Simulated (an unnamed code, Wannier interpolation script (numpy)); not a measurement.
## Ir: Hall response under strain

How sensitive is the Hall response of Ir to the lattice?

Calculated with the unnamed code; PBE, plane waves, spinors with spin–orbit coupling; Wannier interpolation.

Report form: the programs' logs are mostly left out.

The database entry behind the starting cell differs from later determinations by our own check (0.1 to 0.3 % short, probably kX units), so it need not match the best structure at ambient conditions.

**1. The structure**

Symmetry: Fm-3m, No. 225, cubic system. Conventional cell: a = 3.831 Å, b = 3.831 Å, c = 3.831 Å, α = 90.00°, β = 90.00°, γ = 90.00°. Ir has 12 Ir at 2.71 Å nearest.

As a file:

```cif
data_structure
_symmetry_space_group_name_H-M 'Fm-3m'
_symmetry_Int_Tables_number 225
_cell_length_a 3.8312
_cell_length_b 3.8312
_cell_length_c 3.8312
_cell_angle_alpha 90.000
_cell_angle_beta 90.000
_cell_angle_gamma 90.000
_cell_volume 56.23
loop_
_atom_site_label
_atom_site_type_symbol
_atom_site_symmetry_multiplicity
_atom_site_Wyckoff_symbol
_atom_site_fract_x
_atom_site_fract_y
_atom_site_fract_z
_atom_site_occupancy
Ir1 Ir 4 a 0.00000 0.00000 0.00000 1
```

The cell is taken from the Crystallography Open Database. 

**2. The state with spin–orbit coupling, the unnamed code**

Without spin–orbit coupling the spin Hall conductivity of a non-magnetic crystal vanishes, so the run uses two-component states. It also sets the energy scale for the windows of the Wannier step. A path through the zone is solved too, as a test for the model.

File input.yaml:

```yaml
crystal:
  lattice:
    - [0.0, 1.9156, 1.9156]
    - [1.9156, 0.0, 1.9156]
    - [1.9156, 1.9156, 0.0]
  atoms:
    - { symbol: Ir, position: [0.0, 0.0, 0.0] }
kpoints:
  mp_grid: { grid: [9, 9, 9] }
  band_path:
    path:
      - [0.0, 0.0, 0.0]
      - [0.5, 0.0, 0.5]
      - [0.625, 0.25, 0.625]
      - [0.375, 0.375, 0.75]
      - [0.0, 0.0, 0.0]
      - [0.5, 0.5, 0.5]
    npoints: 15
scf:
  occupations: { method: fermi_dirac, width: 0.05 }
  n_extra_bands: 11
  max_iter: 120
hamiltonian:
  xc: pbe
magnetization:
  noncollinear: true
  spin_orbit: true
output:
  write_bands: true
  eigenvalues: true
checkpoint:
  write: ck
```

Launch:

```bash
$ dft run input.yaml --threads 2 --pin off --max-ram 5120MiB --backend cpu --events-out ev --progress --plain --runs-dir out
```

Elapsed: 3.3 s, on 2 threads of Arm Neoverse V1, shared host; peak memory 0.29 GiB.

Numbers from this step:

| Quantity | Value |
| --- | --- |
| Fermi energy | 26.06 eV |

The run, held to time reversal, converged; its Fermi energy lies at 26.06 eV on this program's zero.

**3. Overlaps and projections**

The dense sums are done on a tight-binding model made from this coarse mesh. The frozen window covers the Fermi energy, where the model has to be best; the outer window reaches high to give the trial orbitals states to project on.

Trial orbitals: Ir 6s, Ir 6p and Ir 5d (18 spinor functions). The windows are counted from the Fermi energy of the run before: outer to 42.7 eV above it, frozen to 3.0 eV.

input.yaml, the sections that differ from step 2:

```yaml
kpoints:
  mp_grid: { grid: [9, 9, 9] }
checkpoint:
  read: ck
output:
  wannier:
    kmesh: [6, 6, 6]
    projections:
      - { species: Ir, l: s, shell: 6 }
      - { species: Ir, l: p, shell: 6 }
      - { species: Ir, l: d, shell: 5 }
    seedname: w
    disentanglement:
      window: [14.72, 68.77]
      frozen_window: [14.72, 29.06]
      conv_tol: 1.0e-07
      mix: 1.0
    minimise: true
    conv_tol: 1.0e-05
    max_iter: 1500
    write_tb: true
# crystal, scf, hamiltonian, magnetization: as in step 2
```

Run time: 14 s. Hardware: 2 threads; peak memory 0.55 GiB.

This step gave:

* gauge-invariant spread: 14.63 Å²
* total spread: 18.30 Å²
* line searches of the spread: 33
* subspace iterations: 88
* mean miss of frozen states between mesh points: 0.005045 eV

**4. Berry-phase sums**

The spin Berry curvature peaks sharply where spin–orbit coupling splits states near the Fermi energy, so the sum is repeated on finer meshes, and a temperature smooths the occupation step.

A script picks the subspace from the projections, lowers the spread by a short descent, and takes spin and orbital operators from the orthonormalised projections. Pairs of states closer than 0.02 eV are damped in the spin and orbital sums (the key broadening serves the optics alone). Meshes are rounded to multiples of the Wannier mesh, and the results are averaged over the point group, which imposes its zeros and equalities. The tops of the windows are set anew from the energies on the Wannier mesh. The key l_leaves_out drops the listed p shells from the orbital operator. 

File berry.in:

```
seed = w
model = projections
fermi_energy = 26.05977
temperature = 100
threads = 2
electrons = 9
meshes = 36 36 36  78 78 78  114 114 114
reduce_mesh = true
outer_window = 14.72 65.34
frozen_window = 14.72 29.06
subspace_iterations = 15
spread_steps = 150
start = atomic
l_leaves_out = 2  # p shells of the metals
broadening = 0.05
bands_file = bands.tsv
path = 0 0 0  0.5 0 0.5  0.625 0.25 0.625  0.375 0.375 0.75  0 0 0  0.5 0.5 0.5
check_window = 1.5
```

Launch:

```bash
$ python berry.py berry.in
```

The job ended after 43 s (2 threads; peak memory 0.31 GiB).

Counting electrons on the dense mesh moves the Fermi energy by +39 meV from the typed one; the mesh and smearing of the self-consistent run and the miss of the model all enter. All sums of the script use the moved value.

The model follows the run's bands within 1.5 eV of the Fermi energy to 14 meV r.m.s. and 108 meV at worst, inside the 50 and 400 meV that were set as limits.

On the meshes from coarse to fine the spin Hall component z:xy at 100 K reads 311, 311 and 306 (hbar/e) S/cm. The last step changes it by about 2 %, so at the Fermi energy the sum has settled for this model.

T = 100 K, mesh [114, 114, 114]. Table of spin Hall conductivity, z:xy = x:yz = y:zx by shift of the Fermi energy, zero at the neutral filling:

| shift of the Fermi energy (eV) | spin Hall conductivity, z:xy = x:yz = y:zx ((hbar/e) S/cm) |
| --- | --- |
| -1.50 | -513 |
| -1.40 | -590 |
| -1.35 | -619 |
| -1.25 | -678 |
| -1.20 | -711 |
| -1.10 | -600 |
| -1.00 | -452 |
| -0.95 | -413 |
| -0.85 | -348 |
| -0.75 | -288 |
| -0.70 | -258 |
| -0.60 | -197 |
| -0.55 | -166 |
| -0.45 | -97.5 |
| -0.35 | -26.8 |
| -0.30 | 15.3 |
| -0.20 | 100 |
| -0.10 | 191 |
| -0.05 | 250 |
| 0.00 | 306 |
| 0.05 | 360 |
| 0.10 | 434 |
| 0.20 | 560 |
| 0.30 | 700 |
| 0.35 | 766 |
| 0.45 | 911 |
| 0.55 | 1068 |
| 0.60 | 1148 |
| 0.70 | 1406 |
| 0.75 | 1582 |
| 0.85 | 1901 |
| 0.95 | 2001 |
| 1.00 | 2008 |
| 1.10 | 1961 |
| 1.20 | 1867 |
| 1.25 | 1808 |
| 1.35 | 1671 |
| 1.40 | 1600 |
| 1.50 | 1485 |

**5. SCF on spinors, the unnamed code**

The cell is changed (volume strain +0.060, counted from the unstrained cell), and the chain is run anew.

The cell differs from the one that the last finished run ended in (a 2.709 → 2.762 Å, b 2.709 → 2.762 Å, c 2.709 → 2.762 Å).

input.yaml, the sections that differ from step 3:

```yaml
crystal:
  lattice:
    - [0.0, 1.95317032, 1.95317032]
    - [1.95317032, 0.0, 1.95317032]
    - [1.95317032, 1.95317032, 0.0]
  atoms:
    - { symbol: Ir, position: [0.0, 0.0, 0.0] }
kpoints:
  mp_grid: { grid: [9, 9, 9] }
  band_path:
    path:
      - [0.0, 0.0, 0.0]
      - [0.5, 0.0, 0.5]
      - [0.625, 0.25, 0.625]
      - [0.375, 0.375, 0.75]
      - [0.0, 0.0, 0.0]
      - [0.5, 0.5, 0.5]
    npoints: 15
output:
  write_bands: true
  eigenvalues: true
checkpoint:
  write: ck
# scf, hamiltonian, magnetization: as in step 3
```

Launch:

```bash
$ dft run input.yaml --threads 2 --pin off --max-ram 5120MiB --backend cpu --events-out ev --progress --plain --runs-dir out
```

Elapsed: 2.9 s, on 2 threads; peak memory 0.3 GiB; 5.5 s of CPU time.

Read from the output:

```yaml
fermi_energy: 24.22 eV
```

The run, held to time reversal, converged; its Fermi energy lies at 24.22 eV on this program's zero.

**6. The Wannier set**

The Wannier step is made anew for this run.

Trial orbitals: Ir 6s, Ir 6p and Ir 5d (18 spinor functions). The windows are counted from the Fermi energy of the run before: outer to 41.1 eV above it, frozen to 3.0 eV.

input.yaml, the sections that differ from step 5:

```yaml
kpoints:
  mp_grid: { grid: [9, 9, 9] }
checkpoint:
  read: ck
output:
  wannier:
    kmesh: [6, 6, 6]
    projections:
      - { species: Ir, l: s, shell: 6 }
      - { species: Ir, l: p, shell: 6 }
      - { species: Ir, l: d, shell: 5 }
    seedname: w
    disentanglement: { window: [13.48, 65.3], frozen_window: [13.48, 27.22] }
# crystal, scf, hamiltonian, magnetization: as in step 5
```

Elapsed: 9 s, on 2 threads; peak memory 0.56 GiB; 16 s of CPU time.

The run wrote the overlaps, projections and energies for the next step.

**7. Sums over the zone**

The script again builds its own model from the overlaps and sums it.

File berry.in:

```
seed = w
model = projections
fermi_energy = 24.21533
temperature = 100
threads = 2
electrons = 9
meshes = 36 36 36  72 72 72  114 114 114
reduce_mesh = true
outer_window = 13.48 62.64
frozen_window = 13.48 27.22
subspace_iterations = 15
spread_steps = 150
start = atomic
broadening = 0.1
bands_file = bands.tsv
path = 0 0 0  0.5 0 0.5  0.625 0.25 0.625  0.375 0.375 0.75  0 0 0  0.5 0.5 0.5
check_window = 1.5
```

Launch:

```bash
$ python berry.py berry.in
```

The job ended after 40 s (2 threads; peak memory 0.31 GiB; 74 s of CPU time).

Counting electrons on the dense mesh moves the Fermi energy by +33 meV from the typed one; the mesh and smearing of the self-consistent run and the miss of the model all enter. All sums of the script use the moved value.

The model follows the run's bands within 1.5 eV of the Fermi energy to 13 meV r.m.s. and 97 meV at worst, inside the 50 and 400 meV that were set as limits.

On the meshes from coarse to fine the spin Hall component z:xy at 100 K reads 373, 381 and 369 (hbar/e) S/cm. The last step changes it by about 3 %.

**8. SCF on spinors, the unnamed code**

The cell is changed (volume strain -0.060, counted from the unstrained cell), and the chain is run anew.

The cell differs from the one that the last finished run ended in (a 2.762 → 2.654 Å, b 2.762 → 2.654 Å, c 2.762 → 2.654 Å).

input.yaml, the sections that differ from step 6:

```yaml
crystal:
  lattice:
    - [0.0, 1.87649515, 1.87649515]
    - [1.87649515, 0.0, 1.87649515]
    - [1.87649515, 1.87649515, 0.0]
  atoms:
    - { symbol: Ir, position: [0.0, 0.0, 0.0] }
kpoints:
  mp_grid: { grid: [10, 10, 10] }
  band_path:
    path:
      - [0.0, 0.0, 0.0]
      - [0.5, 0.0, 0.5]
      - [0.625, 0.25, 0.625]
      - [0.375, 0.375, 0.75]
      - [0.0, 0.0, 0.0]
      - [0.5, 0.5, 0.5]
    npoints: 15
output:
  write_bands: true
  eigenvalues: true
checkpoint:
  write: ck
# scf, hamiltonian, magnetization: as in step 6
```

Launch:

```bash
$ dft run input.yaml --threads 2 --pin off --max-ram 5120MiB --backend cpu --events-out ev --progress --plain --runs-dir out
```

Wall time 3 s (2 threads); peak memory 0.3 GiB; 5.8 s of CPU time.

Read from the output:

- Fermi energy: 28.28 eV

The run, held to time reversal, converged; its Fermi energy lies at 28.28 eV on this program's zero.

**9. The Wannier set**

Trial orbitals: Ir 6s, Ir 6p and Ir 5d (18 spinor functions). The windows are counted from the Fermi energy of the run before: outer to 44.5 eV above it, frozen to 3.0 eV.

input.yaml, the sections that differ from step 8:

```yaml
kpoints:
  mp_grid: { grid: [10, 10, 10] }
checkpoint:
  read: ck
output:
  wannier:
    kmesh: [6, 6, 6]
    projections:
      - { species: Ir, l: s, shell: 6 }
      - { species: Ir, l: p, shell: 6 }
      - { species: Ir, l: d, shell: 5 }
    seedname: w
    disentanglement: { window: [16.13, 72.79], frozen_window: [16.13, 31.28] }
# crystal, scf, hamiltonian, magnetization: as in step 8
```

Run time: 8.8 s. Hardware: 2 threads; peak memory 0.54 GiB.

The run wrote the overlaps, projections and energies for the next step.

**10. Berry-phase sums**

File berry.in:

```
seed = w
model = projections
fermi_energy = 28.28496
temperature = 100
threads = 2
electrons = 9
meshes = 36 36 36  78 78 78  114 114 114
reduce_mesh = true
outer_window = 16.13 72.67
frozen_window = 16.13 31.28
subspace_iterations = 15
spread_steps = 150
start = atomic
broadening = 0.1
bands_file = bands.tsv
path = 0 0 0  0.5 0 0.5  0.625 0.25 0.625  0.375 0.375 0.75  0 0 0  0.5 0.5 0.5
check_window = 1.5
```

Launch:

```bash
$ python berry.py berry.in
```

It took 41 s on 2 threads; peak memory 0.33 GiB; 77 s of CPU time.

Counting electrons on the dense mesh moves the Fermi energy by -106 meV from the typed one; the mesh and smearing of the self-consistent run and the miss of the model all enter. All sums of the script use the moved value.

The model follows the run's bands within 1.5 eV of the Fermi energy to 6.4 meV r.m.s. and 37 meV at worst, inside the 50 and 400 meV that were set as limits.

On the meshes from coarse to fine the spin Hall component z:xy at 100 K reads 234, 240 and 232 (hbar/e) S/cm. The last step changes it by about 4 %.

**11. Trends**

| run | spin Hall conductivity ((hbar/e) S/cm) | miss along the path near the Fermi energy, r.m.s. (eV) | core-minutes |
| --- | --- | --- | --- |
| unstrained | 306 | 0.0144 | 2.0 |
| volume strain +0.060 | 369 | 0.0135 | 1.7 |
| volume strain -0.060 | 232 | 0.00638 | 1.8 |

The runs together, line z:xy. The spin Hall conductivity, z:xy by shift of the Fermi energy, zero at the neutral filling; values in (hbar/e) S/cm:

| shift of the Fermi energy (eV) | unstrained | volume strain +0.060 | volume strain -0.060 |
| --- | --- | --- | --- |
| -1.50 | -513 | -466 | -614 |
| -1.40 | -590 | -490 | -671 |
| -1.30 | -646 | -561 | -734 |
| -1.20 | -711 | -621 | -561 |
| -1.10 | -600 | -683 | -452 |
| -1.00 | -452 | -625 | -390 |
| -0.90 | -378 | -443 | -339 |
| -0.80 | -317 | -361 | -291 |
| -0.65 | -228 | -254 | -217 |
| -0.55 | -166 | -182 | -164 |
| -0.45 | -97.5 | -106 | -109 |
| -0.35 | -26.8 | -23.3 | -41.8 |
| -0.25 | 51 | 70.1 | 20.4 |
| -0.15 | 146 | 180 | 96.8 |
| -0.05 | 250 | 303 | 184 |
| 0.00 | 306 | 369 | 232 |
| 0.05 | 360 | 434 | 272 |
| 0.15 | 497 | 573 | 390 |
| 0.25 | 636 | 722 | 506 |
| 0.35 | 766 | 872 | 645 |
| 0.45 | 911 | 1020 | 789 |
| 0.55 | 1068 | 1224 | 924 |
| 0.65 | 1267 | 1571 | 1076 |
| 0.80 | 1759 | 2011 | 1356 |
| 0.90 | 1976 | 2046 | 1667 |
| 1.00 | 2008 | 1991 | 1906 |
| 1.10 | 1961 | 1882 | 1951 |
| 1.20 | 1867 | 1751 | 1910 |
| 1.30 | 1746 | 1614 | 1844 |
| 1.40 | 1600 | 1486 | 1723 |
| 1.50 | 1485 | 1384 | 1600 |

The three components z:xy, x:yz and y:zx, in (ħ/e) S/cm:

| run | z:xy | x:yz | y:zx |
| --- | --- | --- | --- |
| unstrained | 306 | 306 | 306 |
| volume strain +0.060 | 369 | 369 | 369 |
| volume strain -0.060 | 232 | 232 | 232 |

**12. Results**

```
spin Hall conductivity z:xy, unstrained           : 306 (hbar/e) S/cm
spin Hall conductivity z:xy, volume strain +0.060 : 369 (hbar/e) S/cm
spin Hall conductivity z:xy, volume strain -0.060 : 232 (hbar/e) S/cm
```

**Reading.** The three components, equal by symmetry, span 232 to 369 (ħ/e) S/cm over the 3 runs whose values stand. The key l_leaves_out is set in some of the runs alone, so the orbital Hall values in their logs rest on different operators. Some of the Wannier steps also ran the program's own minimisation, which adds to their cost and isn't used in the sums. Only the intrinsic part is computed; wherever there are carriers, scattering adds side-jump and skew parts of either sign.

[Logs and program files are shortened in this print: banners, set-up blocks, solver, clock and traceback lines can be left out without a mark of their own.]

[Logs are printed without paths, hosts, clocks, repeated set-up lines and the standing remarks that a program may print on its own settings, such as how far it seeks lower states.]

[Hosts, paths, dates, database ids (printed as entryN), source tags and the programs' standing remarks are cut or masked in the printed files.]

[Where a cell is said to come from a database of computed structures, the database is the Materials Project.]

[Lattice constants of own cells that a recipe calls measured were typed without a cited source.]
